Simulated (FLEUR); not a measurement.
**MnGa4: moments or none**

Aim: find out whether MnGa4 carries moments when they start parallel, and what they gain.

Main program and level: FLEUR MaX-R8.1; LDA (VWN); all-electron FLAPW, Dirac cores, scalar-relativistic bands.

Experimental background.

For MnGa4, cubic PtHg4 type (annealed stoichiometric polycrystalline sample, 1.5 K), “Antiferromagnetic ground state in the MnGa4 intermetallic compound” (2018, arxiv:1802.03256) gives, by neutron powder diffraction: moment (ordered moment per Mn) 0.8 ± 0.03 μB.

### 1. Set-up

It takes space group Im-3m (No. 229, cubic). The conventional cell has a = 5.544 Å, b = 5.544 Å, c = 5.544 Å, α = 90.00°, β = 90.00°, γ = 90.00°. Mn has 8 Ga at 2.40 Å nearest. Nearest to Ga lie 2 Mn at 2.40 Å. Farther neighbours are not listed.

Coordinates:

```cif
data_structure
_symmetry_space_group_name_H-M 'Im-3m'
_symmetry_Int_Tables_number 229
_cell_length_a 5.5437
_cell_length_b 5.5437
_cell_length_c 5.5437
_cell_angle_alpha 90.000
_cell_angle_beta 90.000
_cell_angle_gamma 90.000
_cell_volume 170.38
loop_
_atom_site_label
_atom_site_type_symbol
_atom_site_symmetry_multiplicity
_atom_site_Wyckoff_symbol
_atom_site_fract_x
_atom_site_fract_y
_atom_site_fract_z
_atom_site_occupancy
Mn1 Mn 2 a 0.00000 0.00000 0.00000 1
Ga1 Ga 8 c 0.25000 0.25000 0.75000 1
```

The cell comes from a database of computed structures and need not be the stable phase.

### 2. Start 1: ferro +

The parallel start comes first: it shows whether parallel moments hold.

inpgen writes inp.xml from crystal.txt; cutoffs, mixing, functional, smearing and local orbitals are then set in the file. The k list default-1 (kpts.xml, not shown) is a Γ-centred 8×8×8 mesh; where the ranks do not divide the number of points, some are split in two of half the weight.

The input, inp.xml:

```
<?xml version="1.0" encoding="UTF-8" standalone="no"?>
<fleurInput fleurInputVersion="0.39">
   <comment>
      MnGa4
   </comment>
   <calculationSetup>
      <cutoffs Kmax="3.71" Gmax="11.1" GmaxXC="11.1" numbands="0"/>
      <scfLoop itmax="90" minDistance="0.00002" maxIterBroyd="15" imix="Anderson" alpha="0.05" precondParam="0.0" spinf="2.0" sdNocoIR="T"/>
      <coreElectrons ctail="T" frcor="F" kcrel="0" coretail_lmax="0"/>
      <xcFunctional name="vwn" relativisticCorrections="F"/>
      <magnetism jspins="2"/>
      <soc l_soc="F" theta="0.0" phi="0.0" spav="F"/>
      <expertModes spex="0" secvar="F"/>
      <geometryOptimization l_f="F" forcealpha="1.0" forcemix="BFGS" epsdisp="0.00001" epsforce="0.00001"/>
      <ldaU l_linMix="F" mixParam="0.05" spinf="1.0"/>
   </calculationSetup>
   <cell>
      <bzIntegration valenceElectrons="67.0" mode="hist" fermiSmearingEnergy="0.00183747">
         <kPointListSelection listName="default-1"/>
         <xi:include xmlns:xi="http://www.w3.org/2001/XInclude" href="kpts.xml"> </xi:include>
      </bzIntegration>
      <xi:include xmlns:xi="http://www.w3.org/2001/XInclude" href="sym.xml"> </xi:include>
      <bulkLattice scale="1.0">
         <bravaisMatrix>
            <row-1>   -5.2380645516314432     5.2380645516314432     5.2380645516314432</row-1>
            <row-2>    5.2380645516314432    -5.2380645516314432     5.2380645516314432</row-2>
            <row-3>    5.2380645516314432     5.2380645516314432    -5.2380645516314432</row-3>
         </bravaisMatrix>
      </bulkLattice>
   </cell>
   <atomSpecies>
      <species name="Manganese 3.501" element="Mn" atomicNumber="25">
         <mtSphere radius="2.21" gridPoints="731" logIncrement="0.017"/>
         <atomicCutoffs lmax="8" lnonsphr="6"/>
         <electronConfig flipSpins="F">
            <coreConfig>(1s1/2) (2s1/2) (2p1/2) (2p3/2)</coreConfig>
            <valenceConfig>(3s1/2) (3p1/2) (3p3/2) (4s1/2) (3d3/2) (3d5/2)</valenceConfig>
            <stateOccupation state="(3d3/2)" spinUp="1.2505" spinDown="0.7495"/>
            <stateOccupation state="(3d5/2)" spinUp="3.0" spinDown="0.0"/>
         </electronConfig>
         <energyParameters s="4" p="4" d="3" f="4"/>
         <lo type="SCLO" l="0" n="3" eDeriv="0"/>
         <lo type="SCLO" l="1" n="3" eDeriv="0"/>
      </species>
      <species name="Gallium (Ga)" element="Ga" atomicNumber="31">
         <mtSphere radius="2.21" gridPoints="731" logIncrement="0.017"/>
         <atomicCutoffs lmax="8" lnonsphr="6"/>
         <electronConfig flipSpins="F">
            <coreConfig>(1s1/2) (2s1/2) (2p1/2) (2p3/2) (3s1/2) (3p1/2) (3p3/2)</coreConfig>
            <valenceConfig>(4s1/2) (3d3/2) (3d5/2) (4p1/2) (4p3/2)</valenceConfig>
            <stateOccupation state="(4p1/2)" spinUp="0.166667" spinDown="0.166667"/>
            <stateOccupation state="(4p3/2)" spinUp="0.333333" spinDown="0.333333"/>
         </electronConfig>
         <energyParameters s="4" p="4" d="3" f="4"/>
      </species>
   </atomSpecies>
   <atomGroups>
      <atomGroup species="Manganese 3.501">
         <relPos label="                   1">.0000000000 .0000000000 .0000000000</relPos>
         <force calculate="T" relaxXYZ="TTT"/>
      </atomGroup>
      <atomGroup species="Gallium (Ga)">
         <relPos label="                   2">.0000000000 .0000000000 1.000/2.000</relPos>
         <relPos label="                   3">.0000000000 1.000/2.000 .0000000000</relPos>
         <relPos label="                   4">1.000/2.000 .0000000000 .0000000000</relPos>
         <relPos label="                   5">1.000/2.000 1.000/2.000 1.000/2.000</relPos>
         <force calculate="T" relaxXYZ="TTT"/>
      </atomGroup>
   </atomGroups>
   <output dos="F" band="F" slice="F">
      <bandDOS minEnergy="-.5*Htr" maxEnergy="0.5*Htr" sigma="0.015" storeEVData="T"/>
      <plotting iplot="0" polar="F">
         <plot TwoD="T" vec1="  1.0  0.0  0.0" vec2="  0.0  1.0  0.0" vec3="  0.0  0.0  1.0" zero="  0.0  0.0  0.0" file="plot"/>
      </plotting>
      <moessbauerParams electricFieldGradient="F" isomerShift="F" coreHyperfine="F" valenceHyperfine="F"/>
   </output>
</fleurInput>
```

The input, crystal.txt:

```
MnGa4
&input film=F cartesian=F /
-2.77186439000  2.77186439000  2.77186439000
2.77186439000  -2.77186439000  2.77186439000
2.77186439000  2.77186439000  -2.77186439000
1.8897261246
1.0 1.0 1.0

5
25 0.00000000000  0.00000000000  0.00000000000 : 3.501
31 0.00000000000  0.00000000000  0.50000000000
31 0.00000000000  0.50000000000  0.00000000000
31 0.50000000000  0.00000000000  0.00000000000
31 0.50000000000  0.50000000000  0.50000000000

&kpt div1=8 div2=8 div3=8 gamma=T /
```

Launch:

```sh
OMP_NUM_THREADS=1 inpgen -f crystal.txt > inpgen.log  # inp.xml is then edited as shown
OMP_NUM_THREADS=1 mpirun -n 4 fleur_MPI > fleur.log
```

Log:

```text
Welcome to FLEUR        (www.flapw.de)
      MaX-Release 8.1          (www.max-centre.eu)

 ========== k-point set info ==========
 Selected k-point list: default-1
 k-point list type: mesh
 0 x 0 x 0
 Number of k points: 32

 ------------Calculation Setup---------------------------
 Number of MPI-tasks      :            4
 Number of PE/node        :            4
 Number of OMP-threads    :            1
 k-points in parallel     :            4
 pe's per k-point         :            1
 No of k-point loops      :            8
 Eigenvalue solver        :       lapack
 Number of basis functions:          561
 Approximate size of matrices (H+S) per k-point:         0.005 GB
 --------------------------------------------------------
 Iteration:     1   Distance:      22.34903673 me/bohr^3
 Iteration:     2   Distance:      19.81904472 me/bohr^3
 Iteration:     3   Distance:      18.76244987 me/bohr^3
 Iteration:     4   Distance:      20.86961912 me/bohr^3
 Iteration:     5   Distance:      11.07964376 me/bohr^3
 Iteration:     6   Distance:       7.97072238 me/bohr^3
 Iteration:     7   Distance:       5.32489019 me/bohr^3
 Iteration:     8   Distance:       4.11042268 me/bohr^3
 Iteration:     9   Distance:       3.82322300 me/bohr^3
 Iteration:    10   Distance:       3.08006112 me/bohr^3
 Iteration:    11   Distance:       1.48357201 me/bohr^3
 Iteration:    12   Distance:       0.79674471 me/bohr^3
 Iteration:    13   Distance:       0.48010809 me/bohr^3
 Iteration:    14   Distance:       0.16706091 me/bohr^3
 Iteration:    15   Distance:       0.11011962 me/bohr^3
 Iteration:    16   Distance:       0.10989978 me/bohr^3
 Iteration:    17   Distance:       0.10765821 me/bohr^3
 Iteration:    18   Distance:       0.02913420 me/bohr^3
 Iteration:    19   Distance:       0.02734128 me/bohr^3
 Iteration:    20   Distance:       0.04844249 me/bohr^3
 Iteration:    21   Distance:       0.01201571 me/bohr^3
 Iteration:    22   Distance:       0.00389011 me/bohr^3
 Iteration:    23   Distance:       0.00245584 me/bohr^3
 Iteration:    24   Distance:       0.00052686 me/bohr^3
 Iteration:    25   Distance:       0.00037940 me/bohr^3
 Iteration:    26   Distance:       0.00018600 me/bohr^3
 Iteration:    27   Distance:       0.00000447 me/bohr^3

 ********************************************************************
 Run finished successfully
 Stop message:
   all done
 ********************************************************************

--- out.xml (last complete iteration) ---
<iteration numberForCurrentRun="   27" overallNumber="   27">
         <energyParameters units="Htr">
            <atomicEP atomType="1" spin="1" branch="4s" branchLowest="-2.61" branchHighest="2.17" value="0.0545656014"/>
            <atomicEP atomType="1" spin="1" branch="4p" branchLowest="-1.46" branchHighest="2.75" value="0.1774283410"/>
            <atomicEP atomType="1" spin="1" branch="3d" branchLowest="-9.99" branchHighest="0.40" value="0.1912055562"/>
            <atomicEP atomType="1" spin="1" branch="4f" branchLowest="-9.99" branchHighest="3.58" value="0.4812997791"/>
            <loAtomicEP atomType="1" spin="1" branch="3s" branchLowest="-26.76" branchHighest="-2.61" value="-2.6306571464"/>
            <loAtomicEP atomType="1" spin="1" branch="3p" branchLowest="-22.63" branchHighest="-1.46" value="-1.4977161211"/>
            <atomicEP atomType="2" spin="1" branch="4s" branchLowest="-5.00" branchHighest="1.19" value="-0.0208850714"/>
            <atomicEP atomType="2" spin="1" branch="4p" branchLowest="-3.20" branchHighest="1.85" value="0.1691376356"/>
            <atomicEP atomType="2" spin="1" branch="3d" branchLowest="-9.99" branchHighest="-0.25" value="-0.2921405477"/>
            <atomicEP atomType="2" spin="1" branch="4f" branchLowest="-9.99" branchHighest="3.63" value="0.5176174429"/>
            <atomicEP atomType="1" spin="2" branch="4s" branchLowest="-2.59" branchHighest="2.19" value="0.0593385820"/>
            <atomicEP atomType="1" spin="2" branch="4p" branchLowest="-1.43" branchHighest="2.76" value="0.1816745703"/>
            <atomicEP atomType="1" spin="2" branch="3d" branchLowest="-9.99" branchHighest="0.42" value="0.2052516250"/>
            <atomicEP atomType="1" spin="2" branch="4f" branchLowest="-9.99" branchHighest="3.59" value="0.4850475314"/>
            <loAtomicEP atomType="1" spin="2" branch="3s" branchLowest="-26.75" branchHighest="-2.59" value="-2.6085576244"/>
            <loAtomicEP atomType="1" spin="2" branch="3p" branchLowest="-22.62" branchHighest="-1.43" value="-1.4763161203"/>
            <atomicEP atomType="2" spin="2" branch="4s" branchLowest="-5.00" branchHighest="1.19" value="-0.0209917050"/>
            <atomicEP atomType="2" spin="2" branch="4p" branchLowest="-3.20" branchHighest="1.85" value="0.1690865039"/>
            <atomicEP atomType="2" spin="2" branch="3d" branchLowest="-9.99" branchHighest="-0.25" value="-0.2922081867"/>
            <atomicEP atomType="2" spin="2" branch="4f" branchLowest="-9.99" branchHighest="3.63" value="0.5176014448"/>
         </energyParameters>
         <bandgap value="0.0085859754" units="eV"/>
         <sumValenceSingleParticleEnergies value="-23.8907509814" units="Htr"/>
         <FermiEnergy value="0.2648860930" units="Htr"/>
         <valenceDensity>
            <mtCharges spin="1">
               <mtCharge atomType="1" total="7.1600669" s="1.1386727" p="3.1512709" d="2.8628149" f="0.0056570"/>
               <mtCharge atomType="2" total="5.6655737" s="0.4113584" p="0.3095889" d="4.9381650" f="0.0051699"/>
            </mtCharges>
            <mtCharges spin="2">
               <mtCharge atomType="1" total="6.5920990" s="1.1373847" p="3.1506203" d="2.2971092" f="0.0052945"/>
               <mtCharge atomType="2" total="5.6705932" s="0.4166006" p="0.3100417" d="4.9381570" f="0.0046617"/>
            </mtCharges>
            <spinDependentCharge spin="1" total="33.7928868" interstitial="3.9705253" mtSpheres="29.8223615"/>
            <spinDependentCharge spin="2" total="33.2071132" interstitial="3.9326415" mtSpheres="29.2744717"/>
            <totalCharge value="67.0000000000"/>
         </valenceDensity>
         <coreStates atomType="     1" atomicNumber=" 25" spin="1" kinEnergy="    525.3146918731" eigValSum="   -329.8259113592" lostElectrons=" 0.000000">
            <state n="1" l="0" j="0.5" energy="-235.1729223541" weight="1.0000000000"/>
            <state n="2" l="0" j="0.5" energy="-26.7623119745" weight="1.0000000000"/>
            <state n="2" l="1" j="0.5" energy="-22.8850484004" weight="1.0000000000"/>
            <state n="2" l="1" j="1.5" energy="-22.5028143151" weight="2.0000000000"/>
         </coreStates>
         <coreStates atomType="     1" atomicNumber=" 25" spin="2" kinEnergy="    525.4111861208" eigValSum="   -329.7919853709" lostElectrons=" 0.000000">
            <state n="1" l="0" j="0.5" energy="-235.1728672973" weight="1.0000000000"/>
            <state n="2" l="0" j="0.5" energy="-26.7521197291" weight="1.0000000000"/>
            <state n="2" l="1" j="0.5" energy="-22.8772839265" weight="1.0000000000"/>
            <state n="2" l="1" j="1.5" energy="-22.4948572090" weight="2.0000000000"/>
         </coreStates>
         <coreStates atomType="     2" atomicNumber=" 31" spin="1" kinEnergy="    922.1987168038" eigValSum="   -555.0322358453" lostElectrons=" 0.001031">
            <state n="1" l="0" j="0.5" energy="-374.7146832771" weight="1.0000000000"/>
            <state n="2" l="0" j="0.5" energy="-45.8778294785" weight="1.0000000000"/>
            <state n="2" l="1" j="0.5" energy="-40.6126758762" weight="1.0000000000"/>
            <state n="2" l="1" j="1.5" energy="-39.5986309626" weight="2.0000000000"/>
            <state n="3" l="0" j="0.5" energy="-5.0009323335" weight="1.0000000000"/>
            <state n="3" l="1" j="0.5" energy="-3.2988886706" weight="1.0000000000"/>
            <state n="3" l="1" j="1.5" energy="-3.1649821421" weight="2.0000000000"/>
         </coreStates>
         <coreStates atomType="     2" atomicNumber=" 31" spin="2" kinEnergy="    922.1981618493" eigValSum="   -555.0324788343" lostElectrons=" 0.001031">
            <state n="1" l="0" j="0.5" energy="-374.7147101287" weight="1.0000000000"/>
            <state n="2" l="0" j="0.5" energy="-45.8778452599" weight="1.0000000000"/>
            <state n="2" l="1" j="0.5" energy="-40.6126930210" weight="1.0000000000"/>
            <state n="2" l="1" j="1.5" energy="-39.5986479551" weight="2.0000000000"/>
            <state n="3" l="0" j="0.5" energy="-5.0009652544" weight="1.0000000000"/>
            <state n="3" l="1" j="0.5" energy="-3.2989266237" weight="1.0000000000"/>
            <state n="3" l="1" j="1.5" energy="-3.1650213182" weight="2.0000000000"/>
         </coreStates>
         <allElectronCharges>
            <spinDependentCharge spin="1" total="74.7928868" interstitial="3.9745769" mtSpheres="70.8183098"/>
            <spinDependentCharge spin="2" total="74.2071132" interstitial="3.9366936" mtSpheres="70.2704196"/>
            <totalCharge value="148.9999999595"/>
         </allElectronCharges>
         <magneticMomentsInMTSpheres units="muBohr">
            <globalMagMoment atomType="1" vec="0.00000   0.00000   0.56797"/>
            <localMagMoment atomType="1" vec="0.00000   0.00000   0.56797"/>
            <globalMagMoment atomType="2" vec="0.00000   0.00000  -0.00502"/>
            <localMagMoment atomType="2" vec="0.00000   0.00000  -0.00502"/>
         </magneticMomentsInMTSpheres>
         <moessbauerParams unitsHFF="kG" unitsIS="e/bohr^3" unitsEFG="Htr/bohr^2">
         </moessbauerParams>
         <totalEnergy value="    -8921.9504256773" units="Htr">
            <sumOfEigenvalues value="    -5123.7675064297">
               <coreElectrons value="-5099.8767554483"/>
               <valenceElectrons value="-23.8907509814"/>
            </sumOfEigenvalues>
            <densityCoulombPotentialIntegral value="-13757.6474330814"/>
            <densityEffectivePotentialIntegral value="-14209.9973891601"/>
            <chargeDenXCDenIntegral value="-341.6040510911"/>
            <FockExchangeEnergyValence value="0.0000000000"/>
            <FockExchangeEnergyCore value="0.0000000000"/>
            <atomTypeDependentContributions atomType="1">
               <electronNucleiInteractionDifferentMTs value="1379.2323427356"/>
               <MadelungTerm value="-9.2642881940"/>
            </atomTypeDependentContributions>
            <atomTypeDependentContributions atomType="2">
               <electronNucleiInteractionDifferentMTs value="9341.6566186527"/>
               <MadelungTerm value="-57.5992911935"/>
            </atomTypeDependentContributions>
            <tkbTimesEntropy value="0.0007100235"/>
            <freeEnergy value="-8921.9511357008"/>
            <extrapolationTo0K value="-8921.9507806890"/>
         </totalEnergy>
         <densityConvergence units="me/bohr^3">
            <chargeDensity spin="1" distance="0.0000037671"/>
            <chargeDensity spin="2" distance="0.0000012627"/>
            <overallChargeDensity distance="0.0000044689"/>
            <spinDensity distance="0.0000034060"/>
         </densityConvergence>
      </iteration>
```

It took 67 s on 4 MPI ranks of Intel Xeon Platinum 8259CL at 2.50GHz (Skylake/Cascade Lake), shared host; peak memory 0.27 GiB.

Spin moment in the muffin-tin sphere by atom:

```csv
atom,spin moment in the muffin-tin sphere (μB)
Mn1,0.568
Ga2,-0.005
Ga3,-0.005
Ga4,-0.005
Ga5,-0.005
```

Read from the output:

```yaml
free_energy: -242778.6584 eV
program_s_band_gap_on_this_mesh_in_a_metal_only_a_level_spacing: 0.008586 eV
magnetization: 0.5858 μB
final_state: ferromagnetic
```

After 27 cycles the largest moment stands at 0.568 μB.

(Part 1 of 2 ends here.)

[Logs and program files are shortened in this print: banners, set-up blocks, solver, clock and traceback lines can be left out without a mark of their own.]

[Logs are printed without paths, hosts, clocks, repeated set-up lines and the standing remarks that a program may print on its own settings, such as how far it seeks lower states.]

[Hosts, paths, dates, database ids (printed as entryN), source tags and the programs' standing remarks are cut or masked in the printed files.]

[Where a cell is said to come from a database of computed structures, the database is the Materials Project.]
